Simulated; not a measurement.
## The self-interstitial N_i (4-fold void) in Si3N4 (P6_3/m) at charge −2

One charge state (−2) of a self-interstitial in Si3N4 (P6_3/m), run in a cell of 126 host atoms with 1 N put in.

Calculated with an electronic-structure code; plane-wave PAW DFT, PBEsol and r2SCAN; relaxation and single points of a defect supercell at fixed charge in a uniform background.

## Step 1: Starting point

The cell holds 127 atoms: 54 Si and 73 N. Cell: a = 13.206 Å, b = 13.206 Å, c = 8.731 Å, α = 90.0°, β = 90.0°, γ = 120.0°. It derives from Si3N4 (space group P6_3/m). Nearest the centre at fractional (0.354, 0.639, 0.218): N127 at 0.00 Å, N25 at 2.21 Å, Si2 at 2.21 Å, N29 at 2.21 Å, N35 at 2.21 Å, N71 at 2.54 Å, Si5 at 2.58 Å, Si11 at 2.85 Å. The cell carries charge −2.

The host's dielectric constants go in as inputs: (4.29, 4.29, 4.37) for the electrons alone, (8.29, 8.29, 8.25) with the ions, from a response run on this crystal (DFPT, PBEsol) at that run's own cell.

The cell's shortest repeat is 8.7 Å.

Spin is on, and the cell's moment is fixed at 1 μB.

## Step 2: Relaxing the atoms, PBEsol

Each atom starts 0.05 Å or so off its site in a random direction. Forces are taken at one point at (¼, ¼, ¼). The cell holds 2 electrons more than the neutral one, with a uniform background that keeps it neutral on the whole. The electron count is odd, so at least one spin is unpaired; this run locks the moment at 1 μB.

qm2_M1.relax/input.yaml

```yaml
crystal:
  lattice:
    - [11.43668588, 6.60297367, 0.0]
    - [-11.43668588, 6.60297367, 0.0]
    - [0.0, 0.0, 8.73076733]
  atoms:
    - { symbol: Si, position: [0.01950046, 0.80655545, 0.25] }
    - { symbol: Si, position: [0.3528338, 0.47322211, 0.25] }
    - { symbol: Si, position: [0.68616713, 0.13988878, 0.25] }
    - { symbol: Si, position: [0.21294502, 0.01950046, 0.08333333] }
    - { symbol: Si, position: [0.54627835, 0.68616713, 0.08333333] }
    - { symbol: Si, position: [0.87961168, 0.3528338, 0.08333333] }
    - { symbol: Si, position: [0.13988878, 0.45372165, 0.08333333] }
    - { symbol: Si, position: [0.47322211, 0.12038832, 0.08333333] }
    - { symbol: Si, position: [0.80655545, 0.78705498, 0.08333333] }
    - { symbol: Si, position: [0.19344455, 0.21294502, 0.25] }
    - { symbol: Si, position: [0.52677789, 0.87961168, 0.25] }
    - { symbol: Si, position: [0.86011122, 0.54627835, 0.25] }
    - { symbol: Si, position: [0.12038832, 0.6471662, 0.25] }
    - { symbol: Si, position: [0.45372165, 0.31383287, 0.25] }
    - { symbol: Si, position: [0.78705498, 0.98049954, 0.25] }
    - { symbol: Si, position: [0.31383287, 0.86011122, 0.08333333] }
    - { symbol: Si, position: [0.6471662, 0.52677789, 0.08333333] }
    - { symbol: Si, position: [0.98049954, 0.19344455, 0.08333333] }
    - { symbol: "N", position: [0.0, 0.66666667, 0.25] }
    - { symbol: "N", position: [0.33333333, 0.33333333, 0.25] }
    - { symbol: "N", position: [0.66666667, 0.0, 0.25] }
    - { symbol: "N", position: [0.0, 0.33333333, 0.08333333] }
    - { symbol: "N", position: [0.33333333, 0.0, 0.08333333] }
    - { symbol: "N", position: [0.66666667, 0.66666667, 0.08333333] }
    - { symbol: "N", position: [0.21345843, 0.45653274, 0.25] }
    - { symbol: "N", position: [0.54679176, 0.12319941, 0.25] }
    - { symbol: "N", position: [0.8801251, 0.78986608, 0.25] }
    - { symbol: "N", position: [0.09025902, 0.8801251, 0.08333333] }
    - { symbol: "N", position: [0.42359235, 0.54679176, 0.08333333] }
    - { symbol: "N", position: [0.75692569, 0.21345843, 0.08333333] }
    - { symbol: "N", position: [0.12319941, 0.57640765, 0.08333333] }
    - { symbol: "N", position: [0.45653274, 0.24307431, 0.08333333] }
    - { symbol: "N", position: [0.78986608, 0.90974098, 0.08333333] }
    - { symbol: "N", position: [0.21013392, 0.09025902, 0.25] }
    - { symbol: "N", position: [0.54346726, 0.75692569, 0.25] }
    - { symbol: "N", position: [0.87680059, 0.42359235, 0.25] }
    - { symbol: "N", position: [0.1198749, 0.21013392, 0.08333333] }
    - { symbol: "N", position: [0.45320824, 0.87680059, 0.08333333] }
    - { symbol: "N", position: [0.78654157, 0.54346726, 0.08333333] }
    - { symbol: "N", position: [0.24307431, 0.78654157, 0.25] }
    - { symbol: "N", position: [0.57640765, 0.45320824, 0.25] }
    - { symbol: "N", position: [0.90974098, 0.1198749, 0.25] }
    - { symbol: Si, position: [0.01950046, 0.80655545, 0.58333333] }
    - { symbol: Si, position: [0.3528338, 0.47322211, 0.58333333] }
    - { symbol: Si, position: [0.68616713, 0.13988878, 0.58333333] }
    - { symbol: Si, position: [0.21294502, 0.01950046, 0.41666667] }
    - { symbol: Si, position: [0.54627835, 0.68616713, 0.41666667] }
    - { symbol: Si, position: [0.87961168, 0.3528338, 0.41666667] }
    - { symbol: Si, position: [0.13988878, 0.45372165, 0.41666667] }
    - { symbol: Si, position: [0.47322211, 0.12038832, 0.41666667] }
    - { symbol: Si, position: [0.80655545, 0.78705498, 0.41666667] }
    - { symbol: Si, position: [0.19344455, 0.21294502, 0.58333333] }
    - { symbol: Si, position: [0.52677789, 0.87961168, 0.58333333] }
    - { symbol: Si, position: [0.86011122, 0.54627835, 0.58333333] }
    - { symbol: Si, position: [0.12038832, 0.6471662, 0.58333333] }
    - { symbol: Si, position: [0.45372165, 0.31383287, 0.58333333] }
    - { symbol: Si, position: [0.78705498, 0.98049954, 0.58333333] }
    - { symbol: Si, position: [0.31383287, 0.86011122, 0.41666667] }
    - { symbol: Si, position: [0.6471662, 0.52677789, 0.41666667] }
    - { symbol: Si, position: [0.98049954, 0.19344455, 0.41666667] }
    - { symbol: "N", position: [0.0, 0.66666667, 0.58333333] }
    - { symbol: "N", position: [0.33333333, 0.33333333, 0.58333333] }
    - { symbol: "N", position: [0.66666667, 0.0, 0.58333333] }
    - { symbol: "N", position: [0.0, 0.33333333, 0.41666667] }
    - { symbol: "N", position: [0.33333333, 0.0, 0.41666667] }
    - { symbol: "N", position: [0.66666667, 0.66666667, 0.41666667] }
    - { symbol: "N", position: [0.21345843, 0.45653274, 0.58333333] }
    - { symbol: "N", position: [0.54679176, 0.12319941, 0.58333333] }
    - { symbol: "N", position: [0.8801251, 0.78986608, 0.58333333] }
    - { symbol: "N", position: [0.09025902, 0.8801251, 0.41666667] }
    - { symbol: "N", position: [0.42359235, 0.54679176, 0.41666667] }
    - { symbol: "N", position: [0.75692569, 0.21345843, 0.41666667] }
    - { symbol: "N", position: [0.12319941, 0.57640765, 0.41666667] }
    - { symbol: "N", position: [0.45653274, 0.24307431, 0.41666667] }
    - { symbol: "N", position: [0.78986608, 0.90974098, 0.41666667] }
    - { symbol: "N", position: [0.21013392, 0.09025902, 0.58333333] }
    - { symbol: "N", position: [0.54346726, 0.75692569, 0.58333333] }
    - { symbol: "N", position: [0.87680059, 0.42359235, 0.58333333] }
    - { symbol: "N", position: [0.1198749, 0.21013392, 0.41666667] }
    - { symbol: "N", position: [0.45320824, 0.87680059, 0.41666667] }
    - { symbol: "N", position: [0.78654157, 0.54346726, 0.41666667] }
    - { symbol: "N", position: [0.24307431, 0.78654157, 0.58333333] }
    - { symbol: "N", position: [0.57640765, 0.45320824, 0.58333333] }
    - { symbol: "N", position: [0.90974098, 0.1198749, 0.58333333] }
    - { symbol: Si, position: [0.01950046, 0.80655545, 0.91666667] }
    - { symbol: Si, position: [0.3528338, 0.47322211, 0.91666667] }
    - { symbol: Si, position: [0.68616713, 0.13988878, 0.91666667] }
    - { symbol: Si, position: [0.21294502, 0.01950046, 0.75] }
    - { symbol: Si, position: [0.54627835, 0.68616713, 0.75] }
    - { symbol: Si, position: [0.87961168, 0.3528338, 0.75] }
    - { symbol: Si, position: [0.13988878, 0.45372165, 0.75] }
    - { symbol: Si, position: [0.47322211, 0.12038832, 0.75] }
    - { symbol: Si, position: [0.80655545, 0.78705498, 0.75] }
    - { symbol: Si, position: [0.19344455, 0.21294502, 0.91666667] }
    - { symbol: Si, position: [0.52677789, 0.87961168, 0.91666667] }
    - { symbol: Si, position: [0.86011122, 0.54627835, 0.91666667] }
    - { symbol: Si, position: [0.12038832, 0.6471662, 0.91666667] }
    - { symbol: Si, position: [0.45372165, 0.31383287, 0.91666667] }
    - { symbol: Si, position: [0.78705498, 0.98049954, 0.91666667] }
    - { symbol: Si, position: [0.31383287, 0.86011122, 0.75] }
    - { symbol: Si, position: [0.6471662, 0.52677789, 0.75] }
    - { symbol: Si, position: [0.98049954, 0.19344455, 0.75] }
    - { symbol: "N", position: [0.0, 0.66666667, 0.91666667] }
    - { symbol: "N", position: [0.33333333, 0.33333333, 0.91666667] }
    - { symbol: "N", position: [0.66666667, 0.0, 0.91666667] }
    - { symbol: "N", position: [0.0, 0.33333333, 0.75] }
    - { symbol: "N", position: [0.33333333, 0.0, 0.75] }
    - { symbol: "N", position: [0.66666667, 0.66666667, 0.75] }
    - { symbol: "N", position: [0.21345843, 0.45653274, 0.91666667] }
    - { symbol: "N", position: [0.54679176, 0.12319941, 0.91666667] }
    - { symbol: "N", position: [0.8801251, 0.78986608, 0.91666667] }
    - { symbol: "N", position: [0.09025902, 0.8801251, 0.75] }
    - { symbol: "N", position: [0.42359235, 0.54679176, 0.75] }
    - { symbol: "N", position: [0.75692569, 0.21345843, 0.75] }
    - { symbol: "N", position: [0.12319941, 0.57640765, 0.75] }
    - { symbol: "N", position: [0.45653274, 0.24307431, 0.75] }
    - { symbol: "N", position: [0.78986608, 0.90974098, 0.75] }
    - { symbol: "N", position: [0.21013392, 0.09025902, 0.91666667] }
    - { symbol: "N", position: [0.54346726, 0.75692569, 0.91666667] }
    - { symbol: "N", position: [0.87680059, 0.42359235, 0.91666667] }
    - { symbol: "N", position: [0.1198749, 0.21013392, 0.75] }
    - { symbol: "N", position: [0.45320824, 0.87680059, 0.75] }
    - { symbol: "N", position: [0.78654157, 0.54346726, 0.75] }
    - { symbol: "N", position: [0.24307431, 0.78654157, 0.91666667] }
    - { symbol: "N", position: [0.57640765, 0.45320824, 0.91666667] }
    - { symbol: "N", position: [0.90974098, 0.1198749, 0.91666667] }
    - { symbol: "N", position: [0.353657, 0.639349, 0.218405] }
  host:
    repeats: [1, 1, 3]
    atoms:
      - { symbol: Si, position: [0.01950046, 0.80655545, 0.75] }
      - { symbol: Si, position: [0.3528338, 0.47322211, 0.75] }
      # ... 40 more atoms of the perfect host
total_charge: -2
basis:
  ecutwfc: 420
  xc_grid: 2
hamiltonian:
  xc: pbesol
  pseudopotentials: { kind: paw, paw: { folder: soft_1 }, xc_functional: pbe }
kpoints:
  mp_grid: { grid: [1, 1, 1], shift: [0.25, 0.25, 0.25] }
magnetization:
  spin_polarized: true
  initial_magnetization: 1
  spin_locking: { lock_magnetization: hard }
scf:
  occupations: { method: fixed }
  max_iter: 100
output:
  forces: true
  charged_corrections:
    epsilon: [4.29, 4.29, 4.37]
    static_epsilon: [8.29, 8.29, 8.25]
    defect_position: [0.353657, 0.639349, 0.218405]
relax:
  f_tol: 0.02
  max_steps: 80
  random_displacement: { amplitude: 0.05, seed: 7364 }
checkpoint:
  write: "../qm2_M1.relax.run"
  compress: false
  write_wavefunctions: true
  write_every: 100000
```

Run with:

```sh
$ dft run input.yaml --threads 4 --pin off --max-ram 15073MiB --backend cpu --events-out ev --progress --plain --runs-dir out
```

Numbers of over 12 decimals in the logs are rounded to 6 here.

Log:

```text
[... repeated set-up lines and file paths are left out, and long positions are rounded to six places ...]
Engine: dft, aarch64-unknown-linux-gnu
Pseudopotentials: kind: paw
Pseudopotential: Si, paw, valence charge 4, recommended cutoff 420 eV (normal), soft_1/Si.paw
Pseudopotential: N, paw, valence charge 5, recommended cutoff 420 eV (normal), soft_1/N.paw
Functional definition: PBEsol
  exchange = pbesol_x
  correlation = pbesol_c
Crystal: 127 atoms, lattice volume = 1318.628 Å³
Basis set: ecut = 420 eV, 25805 PW (Γ), exchange–correlation on 180×180×120 points (8 copies of the dense FFT grid, shifted against one another)
Bands: 419, of which v1, the nominal top of the filled ones, is band 292 counted from 1 (291 counted from 0)
Symmetry: 1 space group operations
k-points: 1
Non-local potential: Si, projectors of the file, l = 0: 2, l = 1: 2, l = 2: 1
Non-local potential: N, projectors of the file, l = 0: 2, l = 1: 2, l = 2: 1
PAW form: soft (Blöchl's): semilocal exchange-correlation on the pseudo side does not see the compensation charge
PAW frozen core: Si, regenerated for the run's functional, and the local potential with it (the file was generated under x = pbe(κ = 0.804, μ = 0.219515), c = pbe(β = 0.066725))
PAW frozen core: N, regenerated for the run's functional, and the local potential with it (the file was generated under x = pbe(κ = 0.804, μ = 0.219515), c = pbe(β = 0.066725))
PAW one-centre angular grid: Si, 110 points (default); XC on 64 Gauss nodes
PAW one-centre angular grid: N, 110 points (default); XC on 64 Gauss nodes
Initial density: superposition of atomic densities (chi_scale 0.1, normalization cell, long waves kept (reshape's long-wave potential 0.17 eV rms))
Starting moments: Σ|m| = 1 μB on 127 of 127 sites
Initial wavefunctions: pseudopotential atomic-orbital guess
Functional: x = pbesol(κ = 0.804, μ = 0.123457), c = pbesol(β = 0.046)
SCF iter   1: F=—  HF=-61399.995799 eV  |F-HF|=—  |Δ(HF+E_count)|=         —  Δρ=7.29e-2 (↑7.29e-2 ↓7.28e-2)  dr2=2.94e2  dr2_m=6.04e-1  M=1.000 μB ∫|m|=1.029 μB  β_m=0.30  ethr=3.10e-3  ⟨swp⟩=6.0  Hψ=3336  notcnv=0  defer=246
preconditioner: auto → Resta (q_TF=auto, 2.381 Å⁻¹)  ε∞=3.6  [insulator: Δε(μ)=0.649 eV  Ē_g=15.287 eV  n_scr=282 (ndim 8)  ℏωp=24.7 eV  f_vac=0.009  ε∞_Penn≈3.6]
spin=Collinear: Resta preconditioning applied to the charge; magnetization (m = ρ↑ − ρ↓) channel mixes plain (no charge-response kernel on spin).
SCF iter   2: F=—  HF=-61329.815304 eV  |F-HF|=—  |Δ(HF+E_count)|=    7.02e1  Δρ=3.78e-2 (↑3.72e-2 ↓3.78e-2)  dr2=7.40e1  dr2_m=1.89e-1  M=1.000 μB ∫|m|=1.026 μB  β_m=0.44  ethr=3.10e-3  ⟨swp⟩=3.0  Hψ=1453  notcnv=0  defer=245
SCF iter   3: F=—  HF=-61309.214087 eV  |F-HF|=—  |Δ(HF+E_count)|=    2.06e1  Δρ=1.42e-2 (↑1.42e-2 ↓1.40e-2)  dr2=5.36e0  dr2_m=5.94e-2  M=1.000 μB ∫|m|=1.458 μB  β_m=0.65  ethr=3.10e-3  ⟨swp⟩=3.0  Hψ=1327  notcnv=0  defer=248
SCF iter   4: F=—  HF=-61310.070544 eV  |F-HF|=—  |Δ(HF+E_count)|=   8.56e-1  Δρ=2.17e-2 (↑2.17e-2 ↓1.44e-2)  dr2=4.72e1  dr2_m=4.12e-1  M=1.000 μB ∫|m|=1.132 μB  β_m=0.43  ethr=9.20e-4  ⟨swp⟩=3.5  Hψ=1553  notcnv=0  defer=248  recentre
SCF iter   5: F=—  HF=-61308.651493 eV  |F-HF|=—  |Δ(HF+E_count)|=    1.42e0  Δρ=5.46e-3 (↑5.46e-3 ↓3.42e-3)  dr2=2.17e0  dr2_m=2.91e-2  M=1.000 μB ∫|m|=1.201 μB  β_m=0.51  ethr=9.20e-4  ⟨swp⟩=3.0  Hψ=1302  notcnv=0  defer=250
SCF iter   6: F=—  HF=-61308.518708 eV  |F-HF|=—  |Δ(HF+E_count)|=   1.33e-1  Δρ=3.00e-3 (↑3.00e-3 ↓1.56e-3)  dr2=8.46e-1  dr2_m=1.25e-2  M=1.000 μB ∫|m|=1.184 μB  β_m=0.65  ethr=3.73e-4  ⟨swp⟩=2.0  Hψ=863  notcnv=0  defer=249
SCF iter   7: F=—  HF=-61308.467016 eV  |F-HF|=—  |Δ(HF+E_count)|=   5.17e-2  Δρ=1.91e-3 (↑1.91e-3 ↓8.52e-4)  dr2=3.40e-1  dr2_m=5.56e-3  M=1.000 μB ∫|m|=1.200 μB  β_m=0.76  ethr=1.45e-4  ⟨swp⟩=2.0  Hψ=603  notcnv=0  defer=248
[...]
SCF converged after 6 iterations
Stability checked in part: among states of this total moment the steps that led to this state did not find it unstable. No probe was made; neither looks for a lower state of another moment (fixed_total_moment; see scf.lower_state_search)
Magnetization: 1.0000 μB (292.0000 up, 291.0000 down)
Absolute magnetization: 1.1015 μB (∫|ρ↑−ρ↓|, with the PAW one-centre terms)
Spin contamination: 0.0038 ħ² per cell (⟨S²⟩ above its minimum at these occupations)
Per-site moments (μB) at R_I (Å): [(-9.212709663635483e-6, 0.711461), (-0.00161603, 0.733452), (6.162231997718366e-6, 0.715462), [... 124 left out ...]
Free energy (F): -61318.114082 eV
Harris-Foulkes:  -61318.114082 eV  (|F-HF|=4.82e-9)
Internal energy: -61318.114082 eV  (E = F + TS)
E sigma→0 (E₀):  -61318.114082 eV
Fermi energy:    9.532103 (↑ 9.532103, ↓ 9.157409) eV
--- Per-component energies (eV) ---
  E_band       = 557.025013
  E_kinetic    = 12109.577274
  E_local      = -18179.473254  (includes V_loc(G=0)·N_el)
  E_nonlocal   = 3712.670709
  E_hartree    = 6383.161710
  E_xc         = -7453.193056
  E_vxc        = -8233.152098  (∫ρ·V_xc dr)
  E_paw        = -35918.802227  (= ΣΔE_a)
  E_vpaw       = -1618.986546  (= ΣTr[D̂ρ^β])
  E_aug_tail   = 0.065368  (compensation charges beyond the density's cutoff)
  E_ewald      = -21975.876097
  E_core_change = 3.755491  (= ΣΔE_core)
  E_smearing   = -0.000000  (= −TS)
  E_closure    = 0.000000  (closes the sum)
  E_deformation_potential = -32.722345  (in the stress; not in F)
  Σ components = -61318.114082   (vs F -61318.114082, Δ=0.00e0)
--- Forces (eV/Å), atoms counted from 1 ---
  atom   1  Si    -0.00621115     0.00059223    -0.00214900
  atom   2  Si    -0.00554617    -0.01144306    -0.00622864
  [... 2 atoms left out ...]
  atom   5  Si     0.00380293     0.00680392     0.00067121
  [... 1 atom left out ...]
  atom   7  Si     0.00390986    -0.01052667     0.00308882
  [... 3 atoms left out ...]
  atom  11  Si    -0.00544038    -0.00004476     0.00252589
  [... 13 atoms left out ...]
  atom  25  N     -0.00312355    -0.01223407     0.00617208
  [... 3 atoms left out ...]
  atom  29  N      0.00758255     0.00431735    -0.00058335
  [... 5 atoms left out ...]
  atom  35  N      0.00142972    -0.00062218    -0.00402991
  [... 11 atoms left out ...]
  atom  47  Si     0.00644742    -0.00800098     0.00106631
  [... 23 atoms left out ...]
  atom  71  N      0.00058561     0.00340990    -0.00245954
  [... 55 atoms left out ...]
  atom 127  N     -0.00812092     0.01117728     0.00710035
  max |Σ_I F_I| component: 2.50e-5 eV/Å
--- Charged-cell corrections in eV (Makov–Payne, q = -2.000 e, ε = [8.290, 8.290, 8.250]) ---
  F (periodic)     = -61318.114082  (uncorrected; the corrections below are reported, never added to it)
  E_corr1          = +0.873158  (monopole, q²α_M/2ε̄L, of the cell on which ε is isotropic)
  F Makov-Payne    = -61317.240924  (F + E_corr1; no measured alignment; for a localised charge, not one spread in a band: unchecked)
  no potential alignment in this run, which stands beside a crystal: run the host's input off dft write-host-input, and read the two finished runs by dft place-levels (neither reads a slab, a wire or a sheet, whose cell leaves a vacuum)
--- Band table (eV) ---
  k-point 0 ↑: bands = ["-9.8290", "-9.6674", "-9.5836", "-9.1868", [... 411 left out ...] "17.2099", "17.2382", "17.2669", "17.2951"]
  k-point 0 ↓: bands = ["-9.8270", "-9.6669", "-9.5741", "-9.1848", [... 411 left out ...] "17.2139", "17.2432", "17.2702", "17.2986"]
--- Relaxed structure (13 steps of the walk, 13 accepted, 0 SCFs on fresh bases) ---
  F+E_penalty+E_count = -61318.11408213 eV   max|allowed force component| = 1.223e-2 eV/Å
  atoms:
    - { symbol: Si, position: [0.021804, 0.806644, 0.251011] }
    - { symbol: Si, position: [0.345968, 0.487905, 0.242076] }
    [... 2 atoms left out ...]
    - { symbol: Si, position: [0.548241, 0.683808, 0.079804] }
    [... 1 atom left out ...]
    - { symbol: Si, position: [0.162401, 0.472405, 0.098107] }
    [... 3 atoms left out ...]
    - { symbol: Si, position: [0.526775, 0.876927, 0.248188] }
    [... 13 atoms left out ...]
    - { symbol: N, position: [0.187037, 0.406423, 0.270557] }
    [... 3 atoms left out ...]
    - { symbol: N, position: [0.441930, 0.538764, 0.073030] }
    [... 5 atoms left out ...]
    - { symbol: N, position: [0.547567, 0.756871, 0.247034] }
    [... 11 atoms left out ...]
    - { symbol: Si, position: [0.545754, 0.684324, 0.414780] }
    [... 23 atoms left out ...]
    - { symbol: N, position: [0.424606, 0.546581, 0.416431] }
    [... 55 atoms left out ...]
    - { symbol: N, position: [0.294539, 0.583819, 0.186482] }
```

Run time: 16 min. Hardware: 4 threads of Arm Neoverse V2, shared host; peak memory 5.6 GiB.

The steps of the relaxation:

```tsv
step	energy less that of the first step (eV)	largest force component (eV/Å)
1	0.0000	3.6222
2	-5.1191	3.3322
3	-8.2388	1.9090
4	-8.6201	0.3827
5	-8.7451	0.7897
6	-8.9356	1.3078
7	-9.2383	1.6747
8	-9.5382	0.8730
9	-9.5492	0.6384
10	-9.6213	0.3629
11	-9.6462	0.2687
12	-9.6660	0.0330
13	-9.6665	0.0122
```

The atoms that moved most (Å, from the sites as typed, ahead of the random displacement, the mean shift of all atoms taken out):

```tsv
atom	dx	dy	dz	length
N127	-0.050	-0.753	-0.278	0.805
N25	0.262	-0.502	0.180	0.594
N29	0.293	0.072	-0.089	0.314
Si7	0.035	0.276	0.130	0.307
Si2	-0.255	0.055	-0.068	0.270
N31	-0.136	-0.158	-0.029	0.210
N64	-0.038	-0.078	0.108	0.138
Si10	-0.086	0.083	0.013	0.120
```

The largest force component ends at 0.0122 eV/Å, within the tolerance of 0.02 eV/Å. The energy fell by 9.67 eV, counted from the randomly displaced start.

Neighbours of N127 at the end:

```tsv
atom	distance (Å)
Si2	1.778
Si7	1.799
N25	2.172
N29	2.506
N31	2.583
N109	2.766
Si13	2.816
N71	2.840
Si49	2.870
```

Among the atoms that came to bonding distance: Si7–N127 1.80 Å (from 2.91).

(Part 1 of 2 ends here.)

[Logs are printed without paths, hosts, clocks, repeated set-up lines and the standing remarks that a program may print on its own settings, such as how far it seeks lower states.]

[Hosts, paths, dates, database ids (printed as entryN), source tags and the programs' standing remarks are cut or masked in the printed files.]

[A defect's name tells the site on which it was built; relaxed atoms can leave that site.]

[For some hosts the program warned that the k-mesh of the response run may be too coarse for force constants and the static dielectric constant; such warnings are not shown here.]
